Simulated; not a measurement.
**Charge state −1 of H_i (bond centre, by F) in InF3 (R-3c)**

One charge state (−1) of a hydrogen interstitial in InF3 (R-3c), run in a cell of 64 host atoms with 1 H put in.

Program: an electronic-structure code. Level of theory: plane-wave PAW DFT, PBEsol; relaxation and single points of a defect supercell at fixed charge in a uniform background. Results are calculated unless marked as measured.

**1. Set-up**

The cell holds 65 atoms: 16 In, 48 F and 1 H. Cell: a = 11.500 Å, b = 11.500 Å, c = 11.500 Å, α = 55.9°, β = 55.9°, γ = 55.9°. It derives from InF3 (space group R-3c). Nearest the centre at fractional (0.276, 0.349, 0.688): H65 at 0.00 Å, F16 at 1.02 Å, In10 at 1.06 Å, F15 at 2.30 Å, F12 at 2.30 Å, F14 at 2.37 Å, F11 at 2.37 Å, In57 at 2.98 Å. The cell carries charge −1.

Known beforehand: the electronic dielectric constant, (2.34, 2.34, 2.39), and the static one, (6.02, 6.02, 6.89), from a response run on this crystal (DFPT, PBEsol) at that run's own cell.

The cell's shortest repeat is 10.8 Å.

**2. Geometry, PBEsol**

Each atom starts 0.05 Å or so off its site in a random direction. Forces are taken at one point at (¼, ¼, ¼). The cell holds 1 electron more than the neutral one, with a uniform background that keeps it neutral on the whole.

qm1.relax/input.yaml

```yaml
crystal:
  lattice:
    - [5.39353936, 3.1139614, 9.66800456]
    - [-5.39353936, 3.1139614, 9.66800456]
    - [0.0, -6.2279228, 9.66800456]
  atoms:
    - { symbol: In, position: [0.0, 0.0, 0.0] }
    - { symbol: In, position: [0.25, 0.25, 0.25] }
    - { symbol: F, position: [0.43667034, 0.125, 0.31332966] }
    - { symbol: F, position: [0.125, 0.31332966, 0.43667034] }
    - { symbol: F, position: [0.18667034, 0.06332966, 0.375] }
    - { symbol: F, position: [0.375, 0.18667034, 0.06332966] }
    - { symbol: F, position: [0.06332966, 0.375, 0.18667034] }
    - { symbol: F, position: [0.31332966, 0.43667034, 0.125] }
    - { symbol: In, position: [0.0, 0.0, 0.5] }
    - { symbol: In, position: [0.25, 0.25, 0.75] }
    - { symbol: F, position: [0.43667034, 0.125, 0.81332966] }
    - { symbol: F, position: [0.125, 0.31332966, 0.93667034] }
    - { symbol: F, position: [0.18667034, 0.06332966, 0.875] }
    - { symbol: F, position: [0.375, 0.18667034, 0.56332966] }
    - { symbol: F, position: [0.06332966, 0.375, 0.68667034] }
    - { symbol: F, position: [0.31332966, 0.43667034, 0.625] }
    - { symbol: In, position: [0.0, 0.5, 0.0] }
    - { symbol: In, position: [0.25, 0.75, 0.25] }
    - { symbol: F, position: [0.43667034, 0.625, 0.31332966] }
    - { symbol: F, position: [0.125, 0.81332966, 0.43667034] }
    - { symbol: F, position: [0.18667034, 0.56332966, 0.375] }
    - { symbol: F, position: [0.375, 0.68667034, 0.06332966] }
    - { symbol: F, position: [0.06332966, 0.875, 0.18667034] }
    - { symbol: F, position: [0.31332966, 0.93667034, 0.125] }
    - { symbol: In, position: [0.0, 0.5, 0.5] }
    - { symbol: In, position: [0.25, 0.75, 0.75] }
    - { symbol: F, position: [0.43667034, 0.625, 0.81332966] }
    - { symbol: F, position: [0.125, 0.81332966, 0.93667034] }
    - { symbol: F, position: [0.18667034, 0.56332966, 0.875] }
    - { symbol: F, position: [0.375, 0.68667034, 0.56332966] }
    - { symbol: F, position: [0.06332966, 0.875, 0.68667034] }
    - { symbol: F, position: [0.31332966, 0.93667034, 0.625] }
    - { symbol: In, position: [0.5, 0.0, 0.0] }
    - { symbol: In, position: [0.75, 0.25, 0.25] }
    - { symbol: F, position: [0.93667034, 0.125, 0.31332966] }
    - { symbol: F, position: [0.625, 0.31332966, 0.43667034] }
    - { symbol: F, position: [0.68667034, 0.06332966, 0.375] }
    - { symbol: F, position: [0.875, 0.18667034, 0.06332966] }
    - { symbol: F, position: [0.56332966, 0.375, 0.18667034] }
    - { symbol: F, position: [0.81332966, 0.43667034, 0.125] }
    - { symbol: In, position: [0.5, 0.0, 0.5] }
    - { symbol: In, position: [0.75, 0.25, 0.75] }
    - { symbol: F, position: [0.93667034, 0.125, 0.81332966] }
    - { symbol: F, position: [0.625, 0.31332966, 0.93667034] }
    - { symbol: F, position: [0.68667034, 0.06332966, 0.875] }
    - { symbol: F, position: [0.875, 0.18667034, 0.56332966] }
    - { symbol: F, position: [0.56332966, 0.375, 0.68667034] }
    - { symbol: F, position: [0.81332966, 0.43667034, 0.625] }
    - { symbol: In, position: [0.5, 0.5, 0.0] }
    - { symbol: In, position: [0.75, 0.75, 0.25] }
    - { symbol: F, position: [0.93667034, 0.625, 0.31332966] }
    - { symbol: F, position: [0.625, 0.81332966, 0.43667034] }
    - { symbol: F, position: [0.68667034, 0.56332966, 0.375] }
    - { symbol: F, position: [0.875, 0.68667034, 0.06332966] }
    - { symbol: F, position: [0.56332966, 0.875, 0.18667034] }
    - { symbol: F, position: [0.81332966, 0.93667034, 0.125] }
    - { symbol: In, position: [0.5, 0.5, 0.5] }
    - { symbol: In, position: [0.75, 0.75, 0.75] }
    - { symbol: F, position: [0.93667034, 0.625, 0.81332966] }
    - { symbol: F, position: [0.625, 0.81332966, 0.93667034] }
    - { symbol: F, position: [0.68667034, 0.56332966, 0.875] }
    - { symbol: F, position: [0.875, 0.68667034, 0.56332966] }
    - { symbol: F, position: [0.56332966, 0.875, 0.68667034] }
    - { symbol: F, position: [0.81332966, 0.93667034, 0.625] }
    - { symbol: H, position: [0.276073, 0.348927, 0.6875] }
  host:
    repeats: [2, 2, 2]
    atoms:
      - { symbol: In, position: [0.0, 0.0, 0.0] }
      - { symbol: In, position: [0.5, 0.5, 0.5] }
      # ... 6 more atoms of the perfect host
total_charge: -1
basis:
  ecutwfc: 420
  xc_grid: 2
hamiltonian:
  xc: pbesol
kpoints:
  mp_grid: { grid: [1, 1, 1], shift: [0.25, 0.25, 0.25] }
scf:
  occupations: { method: fixed }
  max_iter: 60
output:
  forces: true
  charged_corrections:
    epsilon: [2.34, 2.34, 2.39]
    static_epsilon: [6.02, 6.02, 6.89]
    defect_position: [0.276073, 0.348927, 0.6875]
relax:
  f_tol: 0.02
  max_steps: 80
  random_displacement: { amplitude: 0.05, seed: 1272 }
checkpoint:
  write: "../qm1.relax.run"
  compress: false
  write_wavefunctions: true
  write_every: 100000
```

Launch:

```
$ dft run input.yaml --threads 4 --pin off --max-ram 7536MiB --backend cpu --events-out ev --progress --plain --runs-dir out
```

Numbers of over 12 decimals in the logs are rounded to 6 here.

What it wrote:

```text
[... repeated set-up lines and file paths are left out, and long positions are rounded to six places ...]
Engine: dft, x86_64-unknown-linux-gnu
Pseudopotentials: kind: paw
Pseudopotential: In, paw, valence charge 13, recommended cutoff 420 eV (normal), In.paw
Pseudopotential: F, paw, valence charge 7, recommended cutoff 420 eV (normal), F.paw
Pseudopotential: H, paw, valence charge 1, recommended cutoff 420 eV (normal), H.paw
Functional definition: PBEsol
  exchange = pbesol_x
  correlation = pbesol_c
Crystal: 65 atoms, lattice volume = 974.261 Å³
Basis set: ecut = 420 eV, 19017 PW (Γ), exchange–correlation on 160×160×160 points (8 copies of the dense FFT grid, shifted against one another)
Bands: 338, of which v1, the nominal top of the filled ones, is band 273 counted from 1 (272 counted from 0)
Symmetry: 1 space group operations
k-points: 1
Non-local potential: In, projectors of the file, l = 0: 2, l = 1: 2, l = 2: 2, l = 3: 2
Non-local potential: F, projectors of the file, l = 0: 2, l = 1: 2, l = 2: 1
Non-local potential: H, projectors of the file, l = 0: 2, l = 1: 1
PAW form: soft (Blöchl's): semilocal exchange-correlation on the pseudo side does not see the compensation charge
PAW frozen core: In, regenerated for the run's functional, and the local potential with it (the file was generated under x = pbe(κ = 0.804, μ = 0.219515), c = pbe(β = 0.066725))
PAW frozen core: F, regenerated for the run's functional, and the local potential with it (the file was generated under x = pbe(κ = 0.804, μ = 0.219515), c = pbe(β = 0.066725))
PAW one-centre angular grid: In, 590 points (default); XC on 64 Gauss nodes
PAW one-centre angular grid: F, 110 points (default); XC on 64 Gauss nodes
PAW one-centre angular grid: H, 110 points (default); XC on 64 Gauss nodes
Initial density: superposition of atomic densities (neutral atoms scaled as one to the charged cell's electrons: chi_scale 0, normalization atom), corrected by the library's trained network
Initial wavefunctions: pseudopotential atomic-orbital guess
Functional: x = pbesol(κ = 0.804, μ = 0.123457), c = pbesol(β = 0.046)
SCF iter   1: F=—  HF=-126853.014876 eV  |F-HF|=—  |Δ(HF+E_count)|=         —  Δρ=2.09e-2  dr2=2.74e0  ethr=1.77e-3  ⟨swp⟩=5.0  Hψ=1361  notcnv=0  defer=63
preconditioner: auto → Resta (q_TF=auto, 2.477 Å⁻¹)  ε∞=3.4  [insulator: Δε(μ)=1.080 eV  Ē_g=18.008 eV  n_scr=264 (ndim 8)  ℏωp=27.8 eV  f_vac=0.219  ε∞_Penn≈3.4]
SCF iter   2: F=—  HF=-126852.217523 eV  |F-HF|=—  |Δ(HF+E_count)|=   7.97e-1  Δρ=4.89e-3  dr2=1.44e-1  ethr=5.02e-4  ⟨swp⟩=2.0  Hψ=631  notcnv=0  defer=63
SCF iter   3: F=—  HF=-126852.189822 eV  |F-HF|=—  |Δ(HF+E_count)|=   2.77e-2  Δρ=1.98e-3  dr2=3.15e-2  ethr=2.65e-5  ⟨swp⟩=2.0  Hψ=531  notcnv=0  defer=63
SCF iter   4: F=—  HF=-126852.188904 eV  |F-HF|=—  |Δ(HF+E_count)|=   9.19e-4  Δρ=1.31e-3  dr2=2.30e-2  ethr=5.77e-6  ⟨swp⟩=3.0  Hψ=701  notcnv=0  defer=63
SCF iter   5: F=—  HF=-126852.185759 eV  |F-HF|=—  |Δ(HF+E_count)|=   3.15e-3  Δρ=3.10e-4  dr2=1.02e-3  ethr=4.21e-6  ⟨swp⟩=2.0  Hψ=555  notcnv=0  defer=63
SCF iter   6: F=—  HF=-126852.185706 eV  |F-HF|=—  |Δ(HF+E_count)|=   5.24e-5  Δρ=1.10e-4  dr2=1.42e-4  ethr=1.86e-7  ⟨swp⟩=3.0  Hψ=613  notcnv=0  defer=60
SCF iter   7: F=—  HF=-126852.185771 eV  |F-HF|=—  |Δ(HF+E_count)|=   6.50e-5  Δρ=6.39e-5  dr2=3.26e-5  ethr=2.60e-8  ⟨swp⟩=3.0  Hψ=575  notcnv=0  defer=60
SCF iter   8: F=-126852.185790 eV  HF=-126852.185788 eV  |F-HF|=2.17e-6  |Δ(HF+E_count)|=   1.62e-5  Δρ=1.29e-5  dr2=1.83e-6  ethr=1.83e-9  ⟨swp⟩=5.0  Hψ=1162  notcnv=0
SCF 1 converged in 8 iterations: F = -126852.185790 eV  dr2 = 1.83e-6
  greatest PAW one-centre occupation: 0.996 electrons in one spin orbital (limit 2), on the In atom at site 9 (counted from 0), in its partial waves of l = 2
relax step   1: F+E_penalty+E_count = -126852.18578980 eV  Δ(F+E_penalty+E_count) = +0.000e0 eV  max|allowed force component| = 2.542e1 eV/Å  Δτ_max = 0.0000 Å  (8 SCF iters, dr2 threshold 1.00e-5 eV, accepted)
[... the SCF cycles and remarks between the steps are left out from here to the last step ...]
relax step   2: F+E_penalty+E_count = -126859.21094213 eV  Δ(F+E_penalty+E_count) = -7.025e0 eV  max|allowed force component| = 7.615e0 eV/Å  Δτ_max = 0.1995 Å  (7 SCF iters, dr2 threshold 1.00e-4 eV, accepted)
relax step   3: F+E_penalty+E_count = -126861.14725802 eV  Δ(F+E_penalty+E_count) = -1.936e0 eV  max|allowed force component| = 2.229e0 eV/Å  Δτ_max = 0.1947 Å  (6 SCF iters, dr2 threshold 1.00e-4 eV, accepted)
relax step   4: F+E_penalty+E_count = -126861.67251585 eV  Δ(F+E_penalty+E_count) = -5.253e-1 eV  max|allowed force component| = 7.097e-1 eV/Å  Δτ_max = 0.1948 Å  (6 SCF iters, dr2 threshold 1.00e-4 eV, accepted)
relax step   5: F+E_penalty+E_count = -126861.81846591 eV  Δ(F+E_penalty+E_count) = -1.460e-1 eV  max|allowed force component| = 3.943e-1 eV/Å  Δτ_max = 0.1942 Å  (6 SCF iters, dr2 threshold 4.32e-5 eV, accepted)
relax step   6: F+E_penalty+E_count = -126861.88980714 eV  Δ(F+E_penalty+E_count) = -7.134e-2 eV  max|allowed force component| = 4.069e-1 eV/Å  Δτ_max = 0.2000 Å  (7 SCF iters, dr2 threshold 1.58e-5 eV, accepted)
relax step   7: F+E_penalty+E_count = -126861.91347502 eV  Δ(F+E_penalty+E_count) = -2.367e-2 eV  max|allowed force component| = 1.767e-1 eV/Å  Δτ_max = 0.1058 Å  (5 SCF iters, dr2 threshold 5.11e-5 eV, accepted)
relax step   8: F+E_penalty+E_count = -126861.91929947 eV  Δ(F+E_penalty+E_count) = -5.824e-3 eV  max|allowed force component| = 1.457e-1 eV/Å  Δτ_max = 0.0227 Å  (5 SCF iters, dr2 threshold 5.89e-6 eV, accepted)
relax step   9: F+E_penalty+E_count = -126861.92376054 eV  Δ(F+E_penalty+E_count) = -4.461e-3 eV  max|allowed force component| = 5.386e-2 eV/Å  Δτ_max = 0.0376 Å  (6 SCF iters, dr2 threshold 4.00e-6 eV, accepted)
relax step  10: F+E_penalty+E_count = -126861.90291199 eV  Δ(F+E_penalty+E_count) = +2.085e-2 eV  max|allowed force component| = 4.693e-1 eV/Å  Δτ_max = 0.0676 Å  (9 SCF iters, rejected (line search))
relax step  11: F+E_penalty+E_count = -126861.92662039 eV  Δ(F+E_penalty+E_count) = -2.860e-3 eV  max|allowed force component| = 2.516e-2 eV/Å  Δτ_max = 0.0250 Å  (8 SCF iters, accepted)
relax step  12: F+E_penalty+E_count = -126861.92694701 eV  Δ(F+E_penalty+E_count) = -3.266e-4 eV  max|allowed force component| = 2.674e-2 eV/Å  Δτ_max = 0.0101 Å  (7 SCF iters, accepted)
SCF iter   1: F=—  HF=-126861.927596 eV  |F-HF|=—  |Δ(HF+E_count)|=         —  Δρ=3.83e-4  dr2=7.00e-4  ethr=2.07e-6  ⟨swp⟩=4.0  Hψ=746  notcnv=0  defer=63
SCF iter   2: F=—  HF=-126861.927452 eV  |F-HF|=—  |Δ(HF+E_count)|=   1.45e-4  Δρ=1.69e-4  dr2=7.34e-5  ethr=1.28e-7  ⟨swp⟩=2.0  Hψ=576  notcnv=0  defer=58
SCF iter   3: F=—  HF=-126861.927044 eV  |F-HF|=—  |Δ(HF+E_count)|=   4.07e-4  Δρ=6.38e-5  dr2=1.92e-5  ethr=1.34e-8  ⟨swp⟩=2.0  Hψ=553  notcnv=0  defer=58
SCF iter   4: F=—  HF=-126861.927044 eV  |F-HF|=—  |Δ(HF+E_count)|=   6.68e-7  Δρ=2.03e-5  dr2=1.54e-6  ethr=3.51e-9  ⟨swp⟩=2.0  Hψ=553  notcnv=0  defer=58
SCF iter   5: F=—  HF=-126861.927044 eV  |F-HF|=—  |Δ(HF+E_count)|=   4.32e-7  Δρ=5.75e-6  dr2=2.47e-7  ethr=2.82e-10  ⟨swp⟩=3.0  Hψ=554  notcnv=0  defer=58
SCF iter   6: F=-126861.927044 eV  HF=-126861.927044 eV  |F-HF|=2.18e-9  |Δ(HF+E_count)|=   3.75e-8  Δρ=1.66e-6  dr2=2.72e-8  ethr=1.83e-11  ⟨swp⟩=4.0  Hψ=1033  notcnv=0
SCF 13 converged in 6 iterations: F = -126861.927044 eV  dr2 = 2.72e-8
relax step  13: F+E_penalty+E_count = -126861.92704408 eV  Δ(F+E_penalty+E_count) = -9.707e-5 eV  max|allowed force component| = 3.329e-3 eV/Å  Δτ_max = 0.0041 Å  (6 SCF iters, accepted)
NSCF: frozen V_eff on 1 k-points
the band table was solved once a step of the walk had ended and its energy, with any forces and stress, was formed, with the checks that follow a solve (1397 applications of the Hamiltonian). They found nothing against the state; [...]
SCF converged after 6 iterations
Free energy (F): -126861.927044 eV
Harris-Foulkes:  -126861.927044 eV  (|F-HF|=2.18e-9)
Internal energy: -126861.927044 eV  (E = F + TS)
E sigma→0 (E₀):  -126861.927044 eV
Fermi energy:    4.641978 eV
--- Per-component energies (eV) ---
  E_band       = -3382.296284
  E_kinetic    = 13821.910114
  E_local      = -52698.877149  (includes V_loc(G=0)·N_el)
  E_nonlocal   = 9528.083081
  E_hartree    = 20284.214755
  E_xc         = -7142.647963
  E_vxc        = -6410.393206  (∫ρ·V_xc dr)
  E_paw        = -74766.608789  (= ΣΔE_a)
  E_vpaw       = -8191.547494  (= ΣTr[D̂ρ^β])
  E_aug_tail   = 0.097122  (compensation charges beyond the density's cutoff)
  E_ewald      = -35893.909903
  E_core_change = 5.811687  (= ΣΔE_core)
  E_smearing   = -0.000000  (= −TS)
  E_closure    = -0.000000  (closes the sum)
  E_deformation_potential = -11.278786  (in the stress; not in F)
  Σ components = -126861.927044   (vs F -126861.927044, Δ=0.00e0)
--- Forces (eV/Å), atoms counted from 1 ---
  atom   1  In     0.00131440     0.00065057     0.00186865
  atom   2  In    -0.00017665    -0.00039422     0.00044295
  [... 7 atoms left out ...]
  atom  10  In     0.00301128    -0.00080583    -0.00086792
  atom  11  F      0.00049353    -0.00008696     0.00030272
  atom  12  F     -0.00067933    -0.00047818     0.00086445
  atom  13  F     -0.00003116    -0.00154968    -0.00116342
  atom  14  F      0.00166508     0.00036757    -0.00142243
  atom  15  F     -0.00245831     0.00230852    -0.00158524
  atom  16  F     -0.00164216     0.00332996     0.00141755
  [... 19 atoms left out ...]
  atom  36  F      0.00000493    -0.00001082    -0.00068367
  [... 20 atoms left out ...]
  atom  57  In     0.00172816    -0.00189170     0.00098876
  [... 7 atoms left out ...]
  atom  65  H      0.00085699     0.00022367    -0.00040015
  max |Σ_I F_I| component: 4.62e-5 eV/Å
--- Charged-cell corrections in eV (Makov–Payne, q = -1.000 e, ε = [6.020, 6.020, 6.890]) ---
  F (periodic)     = -126861.927044  (uncorrected; the corrections below are reported, never added to it)
  E_corr1          = +0.333087  (monopole, q²α_M/2ε̄L, of the cell on which ε is isotropic)
  F Makov-Payne    = -126861.593957  (F + E_corr1; no measured alignment; for a localised charge, not one spread in a band: unchecked)
  no potential alignment in this run, which stands beside a crystal: run the host's input off dft write-host-input, and read the two finished runs by dft place-levels (neither reads a slab, a wire or a sheet, whose cell leaves a vacuum)
--- Band table (eV) ---
  k-point 0: bands = ["-20.5142", "-19.2255", "-19.1421", "-19.0814", [... 330 left out ...] "14.7759", "14.8908", "14.9483", "15.0193"]
--- Relaxed structure (13 steps of the walk, 12 accepted, 0 SCFs on fresh bases) ---
  F+E_penalty+E_count = -126861.92704408 eV   max|allowed force component| = 3.329e-3 eV/Å
  atoms:
    - { symbol: In, position: [0.000442, 0.002133, -0.003911] }
    - { symbol: In, position: [0.252947, 0.243365, 0.252642] }
    [... 7 atoms left out ...]
    - { symbol: In, position: [0.247417, 0.244374, 0.758567] }
    - { symbol: F, position: [0.448466, 0.102278, 0.818685] }
    - { symbol: F, position: [0.111943, 0.292711, 0.972147] }
    - { symbol: F, position: [0.192359, 0.051200, 0.878979] }
    - { symbol: F, position: [0.376719, 0.179048, 0.560896] }
    - { symbol: F, position: [0.041080, 0.359974, 0.701837] }
    - { symbol: F, position: [0.268134, 0.556970, 0.591544] }
    [... 19 atoms left out ...]
    - { symbol: F, position: [0.608652, 0.322812, 0.437875] }
    [... 20 atoms left out ...]
    - { symbol: In, position: [0.508473, 0.515301, 0.485524] }
    [... 7 atoms left out ...]
    - { symbol: H, position: [0.249738, 0.455816, 0.652872] }
```

Elapsed: 80 s, on 4 threads of Intel Xeon 6975P-C (Granite Rapids), shared host; peak memory 2.2 GiB; 4.9 min of CPU time.

The steps of the relaxation:

| step | energy less that of the first step (eV) | largest force component (eV/Å) |
| --- | --- | --- |
| 1 | 0.0000 | 25.4155 |
| 2 | -7.0252 | 7.6153 |
| 3 | -8.9615 | 2.2295 |
| 4 | -9.4867 | 0.7097 |
| 5 | -9.6327 | 0.3943 |
| 6 | -9.7040 | 0.4069 |
| 7 | -9.7277 | 0.1767 |
| 8 | -9.7335 | 0.1457 |
| 9 | -9.7380 | 0.0539 |
| 10 | -9.7171 | 0.4693 |
| 11 | -9.7408 | 0.0252 |
| 12 | -9.7412 | 0.0267 |
| 13 | -9.7413 | 0.0033 |

Relaxation step 10 was tried and not accepted.

The atoms that moved most (Å, from the sites as typed, ahead of the random displacement, the mean shift of all atoms taken out):

| atom | dx | dy | dz | length |
| --- | --- | --- | --- | --- |
| F16 | -0.893 | 0.447 | 0.402 | 1.076 |
| H65 | -0.718 | 0.471 | 0.443 | 0.967 |
| F30 | 0.110 | 0.204 | 0.291 | 0.372 |
| F12 | 0.041 | -0.321 | 0.017 | 0.324 |
| F15 | -0.039 | -0.206 | -0.214 | 0.300 |
| F11 | 0.186 | -0.062 | -0.054 | 0.204 |
| In57 | -0.037 | 0.169 | 0.089 | 0.195 |
| F53 | 0.144 | 0.097 | 0.033 | 0.177 |

The largest force component ends at 0.0033 eV/Å, within the tolerance of 0.02 eV/Å. The energy fell by 9.74 eV, counted from the randomly displaced start.

Neighbours of H65 at the end:

| atom | distance (Å) |
| --- | --- |
| F16 | 1.042 |
| In10 | 2.029 |
| In57 | 2.723 |
| F15 | 2.836 |
| F59 | 2.920 |
| F12 | 2.934 |
| F29 | 2.965 |
| F21 | 2.988 |

(Continued in part 2 of 2.)

[Logs are printed without paths, hosts, clocks, repeated set-up lines and the standing remarks that a program may print on its own settings, such as how far it seeks lower states.]

[Hosts, paths, dates, database ids (printed as entryN), source tags and the programs' standing remarks are cut or masked in the printed files.]

[A defect's name tells the site on which it was built; relaxed atoms can leave that site.]

[For some hosts the program warned that the k-mesh of the response run may be too coarse for force constants and the static dielectric constant; such warnings are not shown here.]
